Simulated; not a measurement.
# Charge state 0 of Y_i (8-fold void) in YOF (R-3m)

Aim: the structure, spin and electronic states of Y_i (8-fold void) in YOF (R-3m) with charge 0. The model is a cell of 36 host atoms with 1 Y put in.

Main program and level: unnamed code; plane-wave PAW DFT, PBEsol; relaxation and single points of a defect supercell.

## Step 1: The starting structure

The cell holds 37 atoms: 13 Y, 12 O and 12 F. Cell: a = 7.548 Å, b = 11.323 Å, c = 6.641 Å, α = 73.5°, β = 73.5°, γ = 60.0°. It derives from YOF (space group R-3m). Nearest the centre at fractional (0.000, 0.667, 0.000): Y37 at 0.00 Å, O15 at 2.34 Å, O34 at 2.34 Å, O10 at 2.34 Å, O33 at 2.34 Å, O28 at 2.34 Å, O9 at 2.34 Å, F18 at 2.45 Å.

Structure file:

```xyz
37
Lattice="-3.7742 6.5371 0.0000 -11.3226 0.0000 0.0000 -1.8871 1.0895 6.2730" Properties=species:S:1:pos:R:3 pbc="T T T"
Y    -1.8871    1.0895    1.4039
Y    -5.6613    3.2685    4.8691
O    -3.7742    2.1790    5.4236
O    -3.7742    2.1790    0.8494
F    -5.6613    3.2685    2.4492
F    -1.8871    1.0895    3.8238
Y    -5.6613    1.0895    1.4039
Y    -9.4355    3.2685    4.8691
O    -7.5484    2.1790    5.4236
O    -7.5484    2.1790    0.8494
F    -9.4355    3.2685    2.4492
F    -5.6613    1.0895    3.8238
Y    -9.4355    1.0895    1.4039
Y   -13.2096    3.2685    4.8691
O   -11.3226    2.1790    5.4236
O   -11.3226    2.1790    0.8494
F   -13.2096    3.2685    2.4492
F    -9.4355    1.0895    3.8238
Y    -3.7742    4.3581    1.4039
Y    -7.5484    6.5371    4.8691
O    -5.6613    5.4476    5.4236
O    -5.6613    5.4476    0.8494
F    -7.5484    6.5371    2.4492
F    -3.7742    4.3581    3.8238
Y    -7.5484    4.3581    1.4039
Y   -11.3226    6.5371    4.8691
O    -9.4355    5.4476    5.4236
O    -9.4355    5.4476    0.8494
F   -11.3226    6.5371    2.4492
F    -7.5484    4.3581    3.8238
Y   -11.3226    4.3581    1.4039
Y   -15.0967    6.5371    4.8691
O   -13.2096    5.4476    5.4236
O   -13.2096    5.4476    0.8494
F   -15.0967    6.5371    2.4492
F   -11.3226    4.3581    3.8238
Y    -7.5484    0.0000    0.0000
```

Known beforehand: the electronic dielectric constant, (3.57, 3.57, 3.31), and the static one, (13.25, 13.25, 12.58), computed on the host (DFPT, PBEsol).

The cell's shortest repeat is 6.6 Å.

The run is spin-polarised, with the moment locked to 1 μB.

## Step 2: Relaxation, PBEsol

Random displacements of about 0.03 Å break the site symmetry at the start, so that the relaxation can reach a distorted minimum if there is one. Forces are taken at one point at (¼, ¼, ¼). The electron count is odd, so at least one spin is unpaired; this run locks the moment at 1 μB.

File q0_M1.relax/input.yaml:

```yaml
crystal:
  lattice:
    - [-3.7741852, 6.53708052, 0.0]
    - [-11.32255559, 0.0, 0.0]
    - [-1.8870926, 1.08951342, 6.27299346]
  atoms:
    - { symbol: "Y", position: [0.12936744, 0.08624496, 0.22379538] }
    - { symbol: "Y", position: [0.37063256, 0.24708838, 0.77620462] }
    - { symbol: O, position: [0.1892345, 0.12615633, 0.86459301] }
    - { symbol: O, position: [0.3107655, 0.207177, 0.13540699] }
    - { symbol: F, position: [0.43492758, 0.28995172, 0.3904345] }
    - { symbol: F, position: [0.06507242, 0.04338161, 0.6095655] }
    - { symbol: "Y", position: [0.12936744, 0.41957829, 0.22379538] }
    - { symbol: "Y", position: [0.37063256, 0.58042171, 0.77620462] }
    - { symbol: O, position: [0.1892345, 0.45948967, 0.86459301] }
    - { symbol: O, position: [0.3107655, 0.54051033, 0.13540699] }
    - { symbol: F, position: [0.43492758, 0.62328506, 0.3904345] }
    - { symbol: F, position: [0.06507242, 0.37671494, 0.6095655] }
    - { symbol: "Y", position: [0.12936744, 0.75291162, 0.22379538] }
    - { symbol: "Y", position: [0.37063256, 0.91375504, 0.77620462] }
    - { symbol: O, position: [0.1892345, 0.792823, 0.86459301] }
    - { symbol: O, position: [0.3107655, 0.87384367, 0.13540699] }
    - { symbol: F, position: [0.43492758, 0.95661839, 0.3904345] }
    - { symbol: F, position: [0.06507242, 0.71004828, 0.6095655] }
    - { symbol: "Y", position: [0.62936744, 0.08624496, 0.22379538] }
    - { symbol: "Y", position: [0.87063256, 0.24708838, 0.77620462] }
    - { symbol: O, position: [0.6892345, 0.12615633, 0.86459301] }
    - { symbol: O, position: [0.8107655, 0.207177, 0.13540699] }
    - { symbol: F, position: [0.93492758, 0.28995172, 0.3904345] }
    - { symbol: F, position: [0.56507242, 0.04338161, 0.6095655] }
    - { symbol: "Y", position: [0.62936744, 0.41957829, 0.22379538] }
    - { symbol: "Y", position: [0.87063256, 0.58042171, 0.77620462] }
    - { symbol: O, position: [0.6892345, 0.45948967, 0.86459301] }
    - { symbol: O, position: [0.8107655, 0.54051033, 0.13540699] }
    - { symbol: F, position: [0.93492758, 0.62328506, 0.3904345] }
    - { symbol: F, position: [0.56507242, 0.37671494, 0.6095655] }
    - { symbol: "Y", position: [0.62936744, 0.75291162, 0.22379538] }
    - { symbol: "Y", position: [0.87063256, 0.91375504, 0.77620462] }
    - { symbol: O, position: [0.6892345, 0.792823, 0.86459301] }
    - { symbol: O, position: [0.8107655, 0.87384367, 0.13540699] }
    - { symbol: F, position: [0.93492758, 0.95661839, 0.3904345] }
    - { symbol: F, position: [0.56507242, 0.71004828, 0.6095655] }
    - { symbol: "Y", position: [0.0, 0.666667, 0.0] }
  host:
    repeats: [2, 3, 1]
    atoms:
      - { symbol: "Y", position: [0.25873487, 0.25873487, 0.22379538] }
      - { symbol: "Y", position: [0.74126513, 0.74126513, 0.77620462] }
      - { symbol: O, position: [0.378469, 0.378469, 0.86459301] }
      - { symbol: O, position: [0.621531, 0.621531, 0.13540699] }
      - { symbol: F, position: [0.86985517, 0.86985517, 0.3904345] }
      - { symbol: F, position: [0.13014483, 0.13014483, 0.6095655] }
basis:
  ecutwfc: 420
  xc_grid: 2
hamiltonian:
  xc: pbesol
kpoints:
  mp_grid: { grid: [1, 1, 1], shift: [0.25, 0.25, 0.25] }
magnetization:
  spin_polarized: true
  initial_magnetization: 1
  spin_locking: { lock_magnetization: hard }
scf:
  occupations: { method: fixed }
  max_iter: 80
output:
  forces: true
  charged_corrections:
    epsilon: [3.57, 3.57, 3.31]
    static_epsilon: [13.25, 13.25, 12.58]
    defect_position: [0.0, 0.666667, 0.0]
relax:
  f_tol: 0.02
  max_steps: 80
  random_displacement: { amplitude: 0.03, seed: 7187 }
checkpoint:
  write: "../q0_M1.relax.run"
  compress: false
  write_wavefunctions: true
  write_every: 100000
```

On the command line:

```console
> dft run input.yaml --threads 2 --pin off --max-ram 3768MiB --backend cpu --events-out ev --progress --plain --runs-dir out
```

Numbers of over 12 decimals in the logs are rounded to 6 here.

The log of the run:

```text
[... repeated set-up lines and file paths are left out, and long positions are rounded to six places ...]
Engine: dft, aarch64-unknown-linux-gnu
Pseudopotentials: kind: paw
Pseudopotential: Y, paw, valence charge 11, recommended cutoff 420 eV (normal), Y.paw
Pseudopotential: O, paw, valence charge 6, recommended cutoff 420 eV (normal), O.paw
Pseudopotential: F, paw, valence charge 7, recommended cutoff 420 eV (normal), F.paw
Functional definition: PBEsol
  exchange = pbesol_x
  correlation = pbesol_c
Crystal: 37 atoms, lattice volume = 464.305 Å³
Basis set: ecut = 420 eV, 9063 PW (Γ), exchange–correlation on 108×160×90 points (8 copies of the dense FFT grid, shifted against one another)
Bands: 187, of which v1, the nominal top of the filled ones, is band 150 counted from 1 (149 counted from 0)
Symmetry: 1 space group operations
k-points: 1
Non-local potential: Y, projectors of the file, l = 0: 3, l = 1: 2, l = 2: 2, l = 3: 1
Non-local potential: O, projectors of the file, l = 0: 2, l = 1: 2, l = 2: 1
Non-local potential: F, projectors of the file, l = 0: 2, l = 1: 2, l = 2: 1
PAW form: soft (Blöchl's): semilocal exchange-correlation on the pseudo side does not see the compensation charge
PAW frozen core: Y, regenerated for the run's functional, and the local potential with it (the file was generated under x = pbe(κ = 0.804, μ = 0.219515), c = pbe(β = 0.066725))
PAW frozen core: O, regenerated for the run's functional, and the local potential with it (the file was generated under x = pbe(κ = 0.804, μ = 0.219515), c = pbe(β = 0.066725))
PAW frozen core: F, regenerated for the run's functional, and the local potential with it (the file was generated under x = pbe(κ = 0.804, μ = 0.219515), c = pbe(β = 0.066725))
PAW one-centre angular grid: Y, 590 points (default); XC on 64 Gauss nodes
PAW one-centre angular grid: O, 110 points (default); XC on 64 Gauss nodes
PAW one-centre angular grid: F, 110 points (default); XC on 64 Gauss nodes
Initial density: superposition of atomic densities (chi_scale 0.1, normalization cell, long waves kept (reshape's long-wave potential 0.67 eV rms))
Starting moments: Σ|m| = 1 μB on 37 of 37 sites
Initial wavefunctions: pseudopotential atomic-orbital guess
Functional: x = pbesol(κ = 0.804, μ = 0.123457), c = pbesol(β = 0.046)
SCF iter   1: F=—  HF=-65870.690039 eV  |F-HF|=—  |Δ(HF+E_count)|=         —  Δρ=1.90e-1 (↑1.86e-1 ↓1.90e-1)  dr2=1.54e3  dr2_m=7.16e-2  M=1.000 μB ∫|m|=1.032 μB  β_m=0.30  ethr=3.10e-3  ⟨swp⟩=5.0  Hψ=1280  notcnv=0  defer=62
preconditioner: auto → Resta (q_TF=auto, 2.535 Å⁻¹)  ε∞=4.3  [insulator: Δε(μ)=0.038 eV  Ē_g=15.484 eV  n_scr=122 (ndim 8)  ℏωp=28.2 eV  f_vac=0.000  ε∞_Penn≈4.3]
spin=Collinear: Resta preconditioning applied to the charge; magnetization (m = ρ↑ − ρ↓) channel mixes plain (no charge-response kernel on spin).
SCF iter   2: F=—  HF=-65756.301218 eV  |F-HF|=—  |Δ(HF+E_count)|=    1.14e2  Δρ=5.77e-2 (↑5.49e-2 ↓5.77e-2)  dr2=5.02e1  dr2_m=9.00e-2  M=1.000 μB ∫|m|=1.028 μB  β_m=0.29  ethr=3.10e-3  ⟨swp⟩=4.0  Hψ=858  notcnv=0  defer=71
SCF iter   3: F=—  HF=-65747.129651 eV  |F-HF|=—  |Δ(HF+E_count)|=    9.17e0  Δρ=3.06e-2 (↑2.88e-2 ↓3.06e-2)  dr2=2.02e1  dr2_m=7.14e-2  M=1.000 μB ∫|m|=1.034 μB  β_m=0.56  ethr=3.10e-3  ⟨swp⟩=2.0  Hψ=685  notcnv=0  defer=65
SCF iter   4: F=—  HF=-65741.701112 eV  |F-HF|=—  |Δ(HF+E_count)|=    5.43e0  Δρ=1.29e-2 (↑9.24e-3 ↓1.29e-2)  dr2=3.80e0  dr2_m=9.57e-2  M=1.000 μB ∫|m|=1.084 μB  β_m=0.66  ethr=3.10e-3  ⟨swp⟩=3.0  Hψ=691  notcnv=0  defer=69
SCF iter   5: F=—  HF=-65741.041904 eV  |F-HF|=—  |Δ(HF+E_count)|=   6.59e-1  Δρ=9.69e-3 (↑4.95e-3 ↓9.69e-3)  dr2=1.34e0  dr2_m=6.15e-2  M=1.000 μB ∫|m|=1.094 μB  β_m=0.57  ethr=1.27e-3  ⟨swp⟩=3.0  Hψ=529  notcnv=0  defer=70
SCF iter   6: F=—  HF=-65740.900998 eV  |F-HF|=—  |Δ(HF+E_count)|=   1.41e-1  Δρ=5.89e-3 (↑2.76e-3 ↓5.89e-3)  dr2=5.43e-1  dr2_m=2.90e-2  M=1.000 μB ∫|m|=1.102 μB  β_m=0.67  ethr=4.48e-4  ⟨swp⟩=2.0  Hψ=407  notcnv=0  defer=71
SCF iter   7: F=—  HF=-65740.861329 eV  |F-HF|=—  |Δ(HF+E_count)|=   3.97e-2  Δρ=3.27e-3 (↑2.01e-3 ↓3.27e-3)  dr2=1.55e-1  dr2_m=8.01e-3  M=1.000 μB ∫|m|=1.102 μB  β_m=0.68  ethr=1.82e-4  ⟨swp⟩=3.5  Hψ=447  notcnv=0  defer=71
SCF iter   8: F=—  HF=-65740.849989 eV  |F-HF|=—  |Δ(HF+E_count)|=   1.13e-2  Δρ=2.28e-3 (↑7.48e-4 ↓2.28e-3)  dr2=5.89e-2  dr2_m=5.26e-3  M=1.000 μB ∫|m|=1.100 μB  β_m=0.64  ethr=5.18e-5  ⟨swp⟩=2.0  Hψ=554  notcnv=0  defer=71
SCF iter   9: F=—  HF=-65740.847702 eV  |F-HF|=—  |Δ(HF+E_count)|=   2.29e-3  Δρ=9.51e-4 (↑3.83e-4 ↓9.51e-4)  dr2=1.25e-2  dr2_m=9.69e-4  M=1.000 μB ∫|m|=1.100 μB  β_m=0.66  ethr=1.97e-5  ⟨swp⟩=3.5  Hψ=461  notcnv=0  defer=71
SCF iter  10: F=—  HF=-65740.847044 eV  |F-HF|=—  |Δ(HF+E_count)|=   6.58e-4  Δρ=3.57e-4 (↑1.38e-4 ↓3.57e-4)  dr2=1.01e-3  dr2_m=1.11e-4  M=1.000 μB ∫|m|=1.100 μB  β_m=0.75  ethr=4.19e-6  ⟨swp⟩=4.0  Hψ=598  notcnv=0  defer=71
SCF iter  11: F=—  HF=-65740.847574 eV  |F-HF|=—  |Δ(HF+E_count)|=   5.30e-4  Δρ=1.52e-4 (↑7.93e-5 ↓1.52e-4)  dr2=2.03e-4  dr2_m=1.93e-5  M=1.000 μB ∫|m|=1.100 μB  β_m=0.77  ethr=3.38e-7  ⟨swp⟩=2.0  Hψ=531  notcnv=0  defer=71
SCF iter  12: F=—  HF=-65740.847589 eV  |F-HF|=—  |Δ(HF+E_count)|=   1.53e-5  Δρ=1.11e-4 (↑4.09e-5 ↓1.11e-4)  dr2=8.59e-5  dr2_m=1.20e-5  M=1.000 μB ∫|m|=1.100 μB  β_m=0.73  ethr=6.78e-8  ⟨swp⟩=2.5  Hψ=531  notcnv=0  defer=71
SCF iter  13: F=—  HF=-65740.847595 eV  |F-HF|=—  |Δ(HF+E_count)|=   5.88e-6  Δρ=6.86e-5 (↑1.46e-5 ↓6.86e-5)  dr2=2.67e-5  dr2_m=5.34e-6  M=1.000 μB ∫|m|=1.100 μB  β_m=0.83  ethr=2.87e-8  ⟨swp⟩=2.5  Hψ=525  notcnv=0  defer=71
SCF iter  14: F=—  HF=-65740.847599 eV  |F-HF|=—  |Δ(HF+E_count)|=   4.27e-6  Δρ=5.63e-5 (↑1.17e-5 ↓5.63e-5)  dr2=1.78e-5  dr2_m=3.51e-6  M=1.000 μB ∫|m|=1.100 μB  β_m=0.87  ethr=3.34e-9  ⟨swp⟩=4.5  Hψ=977  notcnv=0
SCF iter  15: F=—  HF=-65740.847601 eV  |F-HF|=—  |Δ(HF+E_count)|=   1.29e-6  Δρ=4.51e-5 (↑3.89e-6 ↓4.51e-5)  dr2=1.14e-5  dr2_m=2.28e-6  M=1.000 μB ∫|m|=1.100 μB  β_m=0.94  ethr=5.95e-9  ⟨swp⟩=3.0  Hψ=586  notcnv=0  defer=71
SCF iter  16: F=—  HF=-65740.847602 eV  |F-HF|=—  |Δ(HF+E_count)|=   9.93e-7  Δρ=2.90e-5 (↑4.29e-6 ↓2.90e-5)  dr2=4.86e-6  dr2_m=9.25e-7  M=1.000 μB ∫|m|=1.100 μB  β_m=0.97  ethr=3.34e-9  ⟨swp⟩=4.5  Hψ=972  notcnv=0
SCF iter  17: F=-65740.847602 eV  HF=-65740.847602 eV  |F-HF|=1.84e-7  |Δ(HF+E_count)|=   4.71e-7  Δρ=4.94e-6 (↑4.31e-6 ↓4.94e-6)  dr2=3.12e-7  dr2_m=5.17e-9  M=1.000 μB ∫|m|=1.100 μB  ethr=1.63e-9  ⟨swp⟩=5.0  Hψ=977  notcnv=0
SCF 1 converged in 17 iterations: F = -65740.847602 eV  dr2 = 3.12e-7
[...]
SCF iter   7: F=—  HF=-65743.405474 eV  |F-HF|=—  |Δ(HF+E_count)|=   3.32e-7  Δρ=7.06e-6 (↑3.24e-6 ↓7.06e-6)  dr2=3.72e-7  dr2_m=5.48e-8  M=1.000 μB ∫|m|=1.114 μB  β_m=0.79  ethr=7.05e-10  ⟨swp⟩=2.0  Hψ=533  notcnv=0  defer=65
iter 8 did not close the SCF: its close was put off for a magnetic moment that had not settled (scf_convergence_deferred on its scf_iter line)
SCF iter   8: F=-65743.405474 eV  HF=-65743.405474 eV  |F-HF|=1.31e-8  |Δ(HF+E_count)|=   8.87e-8  Δρ=2.30e-6 (↑1.16e-6 ↓2.30e-6)  dr2=4.60e-8  dr2_m=6.34e-9  M=1.000 μB ∫|m|=1.114 μB  β_m=0.82  ethr=3.34e-11  ⟨swp⟩=5.0  Hψ=1072  notcnv=0
SCF iter   9: F=-65743.405474 eV  HF=-65743.405474 eV  |F-HF|=2.88e-9  |Δ(HF+E_count)|=   1.73e-8  Δρ=6.82e-7 (↑6.05e-7 ↓6.82e-7)  dr2=7.46e-9  dr2_m=1.02e-10  M=1.000 μB ∫|m|=1.114 μB  ethr=1.54e-11  ⟨swp⟩=1.5  Hψ=987  notcnv=0
SCF 7 converged in 9 iterations: F = -65743.405474 eV  dr2 = 7.46e-9
relax step   7: F+E_penalty+E_count = -65743.40547423 eV  Δ(F+E_penalty+E_count) = -8.889e-4 eV  max|allowed force component| = 1.689e-2 eV/Å  Δτ_max = 0.0062 Å  (9 SCF iters, accepted)
NSCF: frozen V_eff on 1 k-points
the band table was solved once a step of the walk had ended and its energy, with any forces and stress, was formed, with the checks that follow a solve (1735 applications of the Hamiltonian). They found nothing against the state; [...]
SCF converged after 9 iterations
Stability checked in part: among states of this total moment the steps that led to this state did not find it unstable. No probe was made; neither looks for a lower state of another moment (fixed_total_moment; see scf.lower_state_search)
Magnetization: 1.0000 μB (150.0000 up, 149.0000 down)
Absolute magnetization: 1.1183 μB (∫|ρ↑−ρ↓|, with the PAW one-centre terms)
Spin contamination: 0.0031 ħ² per cell (⟨S²⟩ above its minimum at these occupations)
Per-site moments (μB) at R_I (Å): [(0.000624863, 0.904206), (0.00189101, 0.917874), (0.000621701, 0.911964), [... 34 left out ...]
Free energy (F): -65743.405474 eV
Harris-Foulkes:  -65743.405474 eV  (|F-HF|=2.88e-9)
Internal energy: -65743.405474 eV  (E = F + TS)
E sigma→0 (E₀):  -65743.405474 eV
Fermi energy:    13.416917 (↑ 13.282917, ↓ 13.416917) eV
--- Per-component energies (eV) ---
  E_band       = -1071.799620
  E_kinetic    = 8621.047571
  E_local      = -16443.498041  (includes V_loc(G=0)·N_el)
  E_nonlocal   = 2134.722653
  E_hartree    = 5762.231818
  E_xc         = -4094.744105
  E_vxc        = -4975.079702  (∫ρ·V_xc dr)
  E_paw        = -40211.509958  (= ΣΔE_a)
  E_vpaw       = -1933.509227  (= ΣTr[D̂ρ^β])
  E_aug_tail   = 0.053999  (compensation charges beyond the density's cutoff)
  E_ewald      = -21514.576224
  E_core_change = 2.866813  (= ΣΔE_core)
  E_smearing   = -0.000000  (= −TS)
  E_closure    = 0.000000  (closes the sum)
  Σ components = -65743.405474   (vs F -65743.405474, Δ=0.00e0)
--- Forces (eV/Å), atoms counted from 1 ---
  atom   1  Y     -0.00627567    -0.00347423    -0.00323540
  atom   2  Y     -0.00232521    -0.00176867    -0.00334920
  atom   3  O     -0.00208613     0.00321646     0.00323348
  atom   4  O     -0.00074398     0.00834367    -0.01059398
  atom   5  F     -0.00240437     0.00134627    -0.00524326
  atom   6  F     -0.00800760     0.00187450    -0.00199654
  atom   7  Y     -0.00275813    -0.00467347     0.00792941
  atom   8  Y     -0.01403098     0.01095762     0.00956112
  atom   9  O      0.00081255     0.00379648    -0.00122093
  atom  10  O      0.00684766    -0.00985586    -0.00543243
  atom  11  F     -0.00219561    -0.00132535     0.00984438
  atom  12  F     -0.00165626     0.00263119     0.00008091
  atom  13  Y      0.00245508     0.01688859     0.00286315
  atom  14  Y      0.01138558     0.00312260     0.00392592
  atom  15  O     -0.00598473    -0.00900714    -0.00320681
  atom  16  O     -0.00913397     0.00221219     0.00177858
  atom  17  F      0.00221355     0.00259829    -0.00519079
  atom  18  F      0.00052636     0.00317754     0.00541971
  atom  19  Y      0.00080455     0.00265299     0.00257646
  atom  20  Y      0.00588587    -0.00011077     0.00039232
  atom  21  O      0.00029752    -0.00875559     0.01101083
  atom  22  O      0.00314567    -0.00090187    -0.00267330
  atom  23  F      0.00713517    -0.00119578     0.00028489
  atom  24  F      0.00453807    -0.00206012     0.00444807
  atom  25  Y     -0.01131195    -0.00460517    -0.00286540
  atom  26  Y     -0.00355583    -0.01542165     0.00045864
  atom  27  O      0.01016956    -0.00043316    -0.00257690
  atom  28  O      0.00802996     0.00892763     0.00401169
  atom  29  F     -0.00008782    -0.00335817    -0.00509062
  atom  30  F     -0.00338643    -0.00289810     0.00511776
  atom  31  Y      0.01685627    -0.01099983    -0.00673296
  atom  32  Y      0.00252761     0.00628119    -0.00508221
  atom  33  O     -0.00574812     0.01228374     0.00462118
  atom  34  O     -0.00124609    -0.00570860     0.00393425
  atom  35  F      0.00154810    -0.00154645     0.00068610
  atom  36  F     -0.00078721     0.00057485    -0.00562985
  atom  37  Y     -0.00144765    -0.00278217    -0.01205934
  max |Σ_I F_I| component: 5.36e-6 eV/Å
--- Band table (eV) ---
  k-point 0 ↑: bands = ["-30.3469", "-30.3334", "-30.2669", "-30.2405", [... 179 left out ...] "17.4750", "17.5269", "17.5831", "17.7046"]
  k-point 0 ↓: bands = ["-30.2784", "-30.2532", "-30.2528", "-30.2350", [... 179 left out ...] "17.5190", "17.5660", "17.6288", "17.7421"]
--- Relaxed structure (7 steps of the walk, 6 accepted, 0 SCFs on fresh bases) ---
  F+E_penalty+E_count = -65743.40547423 eV   max|allowed force component| = 1.689e-2 eV/Å
  atoms:
    - { symbol: Y, position: [0.124343, 0.091738, 0.221728] }
    - { symbol: Y, position: [0.366698, 0.250467, 0.777504] }
    - { symbol: O, position: [0.188909, 0.126928, 0.864268] }
    - { symbol: O, position: [0.317678, 0.200199, 0.134967] }
    - { symbol: F, position: [0.438165, 0.286800, 0.391835] }
    - { symbol: F, position: [0.065337, 0.046050, 0.607503] }
    - { symbol: Y, position: [0.139145, 0.399992, 0.241168] }
    - { symbol: Y, position: [0.397775, 0.571729, 0.762803] }
    - { symbol: O, position: [0.187099, 0.460793, 0.864510] }
    - { symbol: O, position: [0.308591, 0.540949, 0.136340] }
    - { symbol: F, position: [0.433318, 0.624896, 0.393316] }
    - { symbol: F, position: [0.066662, 0.372902, 0.609068] }
    - { symbol: Y, position: [0.136487, 0.760284, 0.242348] }
    - { symbol: Y, position: [0.371748, 0.911323, 0.779736] }
    - { symbol: O, position: [0.188389, 0.791888, 0.865941] }
    - { symbol: O, position: [0.300842, 0.884281, 0.136981] }
    - { symbol: F, position: [0.430323, 0.958312, 0.398258] }
    - { symbol: F, position: [0.064435, 0.709951, 0.616200] }
    - { symbol: Y, position: [0.632889, 0.083283, 0.222656] }
    - { symbol: Y, position: [0.875236, 0.242019, 0.778505] }
    - { symbol: O, position: [0.681924, 0.133535, 0.865207] }
    - { symbol: O, position: [0.810639, 0.206853, 0.135914] }
    - { symbol: F, position: [0.934241, 0.287674, 0.392724] }
    - { symbol: F, position: [0.561420, 0.046980, 0.608361] }
    - { symbol: Y, position: [0.627842, 0.422449, 0.220413] }
    - { symbol: Y, position: [0.863116, 0.573491, 0.757772] }
    - { symbol: O, position: [0.698709, 0.449522, 0.863181] }
    - { symbol: O, position: [0.811232, 0.541872, 0.134234] }
    - { symbol: F, position: [0.935192, 0.623832, 0.383992] }
    - { symbol: F, position: [0.569277, 0.375435, 0.601932] }
    - { symbol: Y, position: [0.601798, 0.762064, 0.237294] }
    - { symbol: Y, position: [0.860450, 0.933735, 0.758991] }
    - { symbol: O, position: [0.690981, 0.792808, 0.863833] }
    - { symbol: O, position: [0.812514, 0.872961, 0.135611] }
    - { symbol: F, position: [0.932879, 0.960871, 0.391075] }
    - { symbol: F, position: [0.566307, 0.708827, 0.606698] }
    - { symbol: Y, position: [-0.000189, 0.666852, 0.000167] }
```

The job ended after 2.9 min (2 threads of Arm Neoverse V2, shared host; peak memory 1.2 GiB).

[end of part 1 of 2]

[Logs are printed without paths, hosts, clocks, repeated set-up lines and the standing remarks that a program may print on its own settings, such as how far it seeks lower states.]

[Hosts, paths, dates, database ids (printed as entryN), source tags and the programs' standing remarks are cut or masked in the printed files.]

[A defect's name tells the site on which it was built; relaxed atoms can leave that site.]

[For some hosts the program warned that the k-mesh of the response run may be too coarse for force constants and the static dielectric constant; such warnings are not shown here.]
